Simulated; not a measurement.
# Optical spectrum of HfZrS4 (model structure), level by level, part 2 of 2

Settings are changed, step by step, from a base run on HfZrS4 (model structure). The structure is a model built here, which may or may not match a known phase. It was built so: All Se replaced by S and Ti replaced by Hf in the P2/m structure of ZrTiSe4. The cell given below was relaxed beforehand with the program.

DFT, PBE, plane-wave PAW, default files, scalar-relativistic, independent-particle optical response without local fields.

So far, electronic dielectric constant ε∞, mean over x, y and z (by symmetry where fewer were run): step 2 (spectrum) 8.56.

### 6. Line width, 0.3 eV

Only the lines' width or shape changes, not the transitions.

The input, input.yaml:

```yaml
crystal:
  lattice:
    - [6.8099965992, 0.0, -0.0189615326]
    - [0.0, 3.6709841565, 0.0]
    - [-0.0192723774, 0.0, 6.3529601468]
  atoms:
    - { symbol: Hf, position: [0.0, 0.0, 0.0] }
    - { symbol: Zr, position: [0.0, 0.5, 0.5] }
    - { symbol: S, position: [0.7877943738, 0.5, 0.1630708439] }
    - { symbol: S, position: [0.2122056262, 0.5, 0.8369291561] }
    - { symbol: S, position: [0.7873698481, 0.0, 0.6675255889] }
    - { symbol: S, position: [0.2126301519, 0.0, 0.3324744111] }
kpoints:
  mp_grid: { grid: [4, 6, 4] }
scf:
  occupations: { method: fixed }
hamiltonian:
  xc: pbe
  pseudopotentials: { kind: paw }
output:
  optics:
    e_range: [0, 30]
    de: 0.05
    sigma: 0.3
    nscf_kmesh: { grid: [4, 7, 4] }
    bands: auto
```

Started as:

```console
dft run input.yaml --threads 2 --pin off --max-ram 5120MiB --backend cpu --events-out ev --progress --plain --runs-dir out
```

Numbers of over 12 decimals in the logs are rounded to 6 here.

Log:

```text
[...]
Crystal: 6 atoms, lattice volume = 158.819 Å³
Basis set: ecut = 420 eV, 3093 PW (Γ)
Bands: 38, of which v1, the nominal top of the filled ones, is band 31 counted from 1 (30 counted from 0)
[...]
k-points: 40 of 96
[...]
SCF 1 converged in 12 iterations: F = -23522.856956 eV  dr2 = 9.35e-12
[...]
SCF converged after 12 iterations
Free energy (F): -23522.856956 eV
[...]
Fermi energy:    5.778582 eV
[...]
(head of the table of spectra)
# eps_inf(xx yy zz) = 6.169363 9.784310 9.823761
# eps_inf_bands = all
# eps_inf_summed_bands(xx yy zz) = 6.156477 9.771518 9.810987
# eps_inf_completed(xx yy zz) = 6.169363 9.784310 9.823761
# k_sum = mesh_cells
# eps2_relative_error = 0.0004
# eps_inf_relative_error = 0.0037
# f_sum_n_eff(xx yy zz) = 43.623940 43.655162 43.661324 of n_electrons = 62.000000
# f_sum_n_eff_momentum_only(xx yy zz) = 47.996963 47.983907 47.989294
# n_bands = 151
# n_bands_set_by = photon_energy
# valid_up_to_ev = 40.610401
# evaluated_top_ev = 105.800000
# all_electron_strengths = true
# band_completion = completed
# lanczos_steps = 5
# wanted_up_to_ev = 31.388254
# change_inside_cells = 0.0002 (estimated)
```

Wall time 9.2 min (2 threads of Arm Neoverse V2, shared host); peak memory 2.2 GiB.

Numbers from this step:

| Quantity | Value |
| --- | --- |
| electronic dielectric constant ε∞, mean over x, y and z (by symmetry where fewer were run) | 8.592 |
| absorption onset, first axis (α over 10⁴ cm⁻¹, or the direct gap if that lies higher) | 1.685 eV |
| main peak of Im epsilon, first axis | 5.837 eV |
| centre of weight of the strongest loss peak in the window | 18.66 eV |
| photocurrent from vertical transitions in a film 500 nm thick on a perfect mirror (two passes), AM1.5G, no front reflection, all carriers collected | 29.66 mA/cm² |
| bands summed | 151 |
| spectra valid up to | 40.61 eV |
| program's estimate of the k-sum error in Im epsilon | 0.04 % |
| electrons in the f-sum | 43.62 |

The Im ε, E ∥ x has structure finer than the step of the table below, so its rows give means over 1 eV, whole bins alone (the curve runs from 0 to 30 eV). Peaks (eV: height): base run 2.3: 4.69, 6.0: 7.73, 6.6: 7.42, 8.5: 7.86, 12.8: 3.22; line width, 0.3 eV 2.4: 3.92, 5.8: 7.28, 8.4: 7.11, 12.8: 2.94.

The runs together, line E ∥ x. Im ε, E ∥ x against photon energy; means over each step:

| photon energy (eV) | base run | line width, 0.3 eV |
| --- | --- | --- |
| 1 | 6.3e-4 | 0.00654 |
| 2 | 2.07 | 2.00 |
| 3 | 2.96 | 3.03 |
| 4 | 2.80 | 2.78 |
| 5 | 4.39 | 4.45 |
| 6 | 6.93 | 6.95 |
| 7 | 5.42 | 5.36 |
| 8 | 5.76 | 5.71 |
| 9 | 5.71 | 5.70 |
| 10 | 2.74 | 2.79 |
| 11 | 1.89 | 1.87 |
| 12 | 1.98 | 2.04 |
| 13 | 2.67 | 2.62 |
| 14 | 1.58 | 1.58 |
| 15 | 0.972 | 0.987 |
| 16 | 0.781 | 0.775 |
| 17 | 0.452 | 0.454 |
| 18 | 0.287 | 0.292 |
| 19 | 0.219 | 0.219 |
| 20 | 0.180 | 0.180 |
| 21 | 0.123 | 0.125 |
| 22 | 0.104 | 0.105 |
| 23 | 0.120 | 0.119 |
| 24 | 0.1000 | 0.0996 |
| 25 | 0.0737 | 0.0738 |
| 26 | 0.0561 | 0.0565 |
| 27 | 0.0513 | 0.0518 |
| 28 | 0.209 | 0.217 |
| 29 | 0.661 | 0.644 |

ε∞ goes from 8.56 to 8.59, the least direct gap stays at 1.18 eV, the onset goes from 1.84 to 1.69 eV and the main peak, at 8.49 eV before, now lies at 5.84 eV (another peak of like height takes the lead), at about the same cost.

### 7. A changed input

In this try the input is made faulty on purpose, to show what that does.

input.yaml: that of step 6 with these lines changed.

```diff
@@ -15,3 +15,4 @@
 scf:
-  occupations: { method: fixed }
+  occupations: { method: methfessel_paxton, width: 2.0 }
+  max_iter: 75
 hamiltonian:
@@ -23,3 +24,3 @@
     de: 0.05
-    sigma: 0.3
+    sigma: 0.1
     nscf_kmesh: { grid: [4, 7, 4] }
```

Log:

```text
band count auto-derived: 55 (N_el = 62.0; filled up to band 31; 38 by the electrons, moments and atoms)
Engine: dft, aarch64-unknown-linux-gnu
Pseudopotentials: kind: paw
Pseudopotential: Hf, paw, valence charge 26, recommended cutoff 420 eV (normal), Hf.paw
Pseudopotential: Zr, paw, valence charge 12, recommended cutoff 420 eV (normal), Zr.paw
Pseudopotential: S, paw, valence charge 6, recommended cutoff 420 eV (normal), S.paw
Functional definition: PBE
  parameter kappa = 0.804
  parameter beta = 0.066725
  exchange = pbe_x(kappa = kappa, mu = beta*pi^2/3)
  correlation = pbe_c(beta = beta)
Crystal: 6 atoms, lattice volume = 158.819 Å³
Basis set: ecut = 420 eV, 3093 PW (Γ)
Bands: 55, of which v1, the nominal top of the filled ones, is band 31 counted from 1 (30 counted from 0)
Symmetry: 4 space group operations
Space group: P2/m (ITA 10), of the structure as read, at distance tolerance 5.4e-5 Å
k-points: 40 of 96
Non-local potential: Hf, projectors of the file, l = 0: 3, l = 1: 2, l = 2: 2, l = 3: 3
Non-local potential: Zr, projectors of the file, l = 0: 3, l = 1: 2, l = 2: 2, l = 3: 2
Non-local potential: S, projectors of the file, l = 0: 2, l = 1: 2, l = 2: 2
PAW form: soft (Blöchl's): semilocal exchange-correlation on the pseudo side does not see the compensation charge
PAW one-centre angular grid: Hf, 590 points (default); XC on 64 Gauss nodes
PAW one-centre angular grid: Zr, 590 points (default); XC on 64 Gauss nodes
PAW one-centre angular grid: S, 110 points (default); XC on 64 Gauss nodes
Initial density: superposition of atomic densities (neutral atoms: chi_scale 0, normalization atom), corrected by the library's trained network
Initial wavefunctions: pseudopotential atomic-orbital guess
Functional: x = pbe(κ = 0.804, μ = 0.219515), c = pbe(β = 0.066725)
SCF iter   1: F=—  HF=-23521.867453 eV  |F-HF|=—  |Δ(HF+E_count)|=         —  Δρ=2.59e-3  dr2=1.54e-2  ethr=1.77e-3  ⟨swp⟩=6.6  Hψ=9341  notcnv=0
preconditioner: auto → LDOS  [metal: Δε(μ)=1.137 eV  Ē_g=14.027 eV  σ=2.000 eV  W_gap=0.46  n_scr=38 (ndim 8)  ℏωp=20.0 eV  f_vac=0.187  D(μ)=1.69/eV (n_scr^D=8)  β→1.0]
SCF iter   2: F=—  HF=-23521.866842 eV  |F-HF|=—  |Δ(HF+E_count)|=   6.11e-4  S|Δr|=    0.00e0  Δρ=1.25e-3  dr2=7.96e-3  ethr=2.49e-5  ⟨swp⟩=2.0  Hψ=3558  notcnv=0
SCF iter   3: F=—  HF=-23521.865263 eV  |F-HF|=—  |Δ(HF+E_count)|=   1.58e-3  S|Δr|=    0.00e0  Δρ=5.12e-4  dr2=1.50e-3  ethr=1.28e-5  ⟨swp⟩=2.0  Hψ=2663  notcnv=0
SCF iter   4: F=—  HF=-23521.864956 eV  |F-HF|=—  |Δ(HF+E_count)|=   3.08e-4  S|Δr|=    0.00e0  Δρ=1.22e-4  dr2=3.33e-5  ethr=2.41e-6  ⟨swp⟩=2.6  Hψ=3189  notcnv=0
SCF iter   5: F=—  HF=-23521.864956 eV  |F-HF|=—  |Δ(HF+E_count)|=   6.71e-7  S|Δr|=    0.00e0  Δρ=2.89e-5  dr2=1.99e-6  ethr=5.36e-8  ⟨swp⟩=2.0  Hψ=3183  notcnv=0
SCF iter   6: F=—  HF=-23521.864959 eV  |F-HF|=—  |Δ(HF+E_count)|=   2.99e-6  S|Δr|=    0.00e0  Δρ=9.32e-6  dr2=1.20e-7  ethr=3.21e-9  ⟨swp⟩=2.0  Hψ=3710  notcnv=0
SCF iter   7: F=—  HF=-23521.864959 eV  |F-HF|=—  |Δ(HF+E_count)|=   6.44e-8  S|Δr|=    0.00e0  Δρ=3.22e-6  dr2=8.51e-9  ethr=1.94e-10  ⟨swp⟩=2.0  Hψ=3223  notcnv=0
SCF iter   8: F=—  HF=-23521.864959 eV  |F-HF|=—  |Δ(HF+E_count)|=   1.88e-8  S|Δr|=    0.00e0  Δρ=6.01e-7  dr2=1.11e-9  ethr=1.37e-11  ⟨swp⟩=2.0  Hψ=3517  notcnv=0
SCF iter   9: F=—  HF=-23521.864959 eV  |F-HF|=—  |Δ(HF+E_count)|=  1.31e-10  S|Δr|=    0.00e0  Δρ=1.41e-7  dr2=3.82e-11  ethr=1.79e-12  ⟨swp⟩=2.0  Hψ=2654  notcnv=0
SCF iter  10: F=-23521.864959 eV  HF=-23521.864959 eV  |F-HF|=3.64e-12  |Δ(HF+E_count)|=  2.18e-11  S|Δr|=    0.00e0  Δρ=4.65e-8  dr2=2.32e-12  ethr=1.00e-12  ⟨swp⟩=5.7  Hψ=5385  notcnv=0
SCF 1 converged in 10 iterations: F = -23521.864959 eV  dr2 = 2.32e-12
[...]
NSCF: frozen V_eff on 40 k-points
```

The job ended after 7.7 min (2 threads; peak memory 2.5 GiB).

The run was cut off at the time limit after its SCF cycle had converged; no result of it is taken.

The fault put into the input: a smearing of electronvolts (scf.occupations).

The cure is to go back to the base run's input.

### 8. Runs side by side

Missteps, static runs and runs along another axis are left out of this table.

Times are for 2 threads of Arm Neoverse V2, shared host. The runs compared:

| no. | run | least direct gap on the mesh (eV) | electronic dielectric constant ε∞, mean over x, y and z (by symmetry where fewer were run) | centre of weight of the strongest loss peak in the window (eV) | time | memory (GiB) |
| --- | --- | --- | --- | --- | --- | --- |
| 1 | spectrum | 1.179 | 8.563 | 18.65 | 9.9 min | 2.1 |
| 2 | functional PBEsol | 1.101 | 8.905 | 18.61 | 9.6 min | 2.1 |
| 3 | sum at the mesh points, shifted, 4×7×4 (k not converged) | 1.618 | 8.345 | 18.67 | 61 s | 0.9 |
| 4 | sum at the mesh points, 4×7×4 (k not converged) | 1.179 | 8.813 | 18.63 | 71 s | 1.0 |
| 5 | line width, 0.3 eV | 1.179 | 8.592 | 18.66 | 9.2 min | 2.2 |

### 9. What came out

```
electronic dielectric constant ε∞, mean over x, y and z (by symmetry where fewer were run) (independent particles)                                  : 8.56
absorption onset, first axis (α over 10⁴ cm⁻¹, or the direct gap if that lies higher)                                                               : 1.84 eV
main peak of Im epsilon, first axis                                                                                                                 : 8.49 eV
centre of weight of the strongest loss peak in the window, first axis                                                                               : 18.6 eV
photocurrent from vertical transitions in a film 500 nm thick on a perfect mirror (two passes), AM1.5G, no front reflection, all carriers collected : 25.3 mA/cm²
```

What this shows: ε∞, missteps apart, moves most in “functional PBEsol” (+4 %), “sum at the mesh points, 4×7×4” (+3 %) and “sum at the mesh points, shifted, 4×7×4” (-3 %). It changes by under 1 % in “line width, 0.3 eV”. The absorption coefficient passes 10⁴ cm⁻¹ only at 1.84 eV, 0.66 eV above the least direct gap: the lowest transitions are weak or forbidden for this polarisation, or few states take part. Across the runs of step 8 the least direct gap on the mesh runs from 1.10 eV (functional PBEsol) to 1.62 eV (sum at the mesh points, shifted, 4×7×4 (k not converged)), while the wall time spans a factor of 9.7. Excitons and phonon-assisted transitions are missing, and so are local fields; PBE gaps are as a rule too small, which pulls the onset down and ε∞ up. In the base run ε includes the program's bounded estimate of what the bands above those summed add. Spin-orbit coupling is left out although heavy atoms are present. Besides steps told in other documents, this task had 1 step that ran out of time; those not told in a step above aren't shown.

[Logs are printed without paths, hosts, clocks, repeated set-up lines and the standing remarks that a program may print on its own settings, such as how far it seeks lower states.]

[Hosts, paths, dates, database ids (printed as entryN), source tags and the programs' standing remarks are cut or masked in the printed files.]
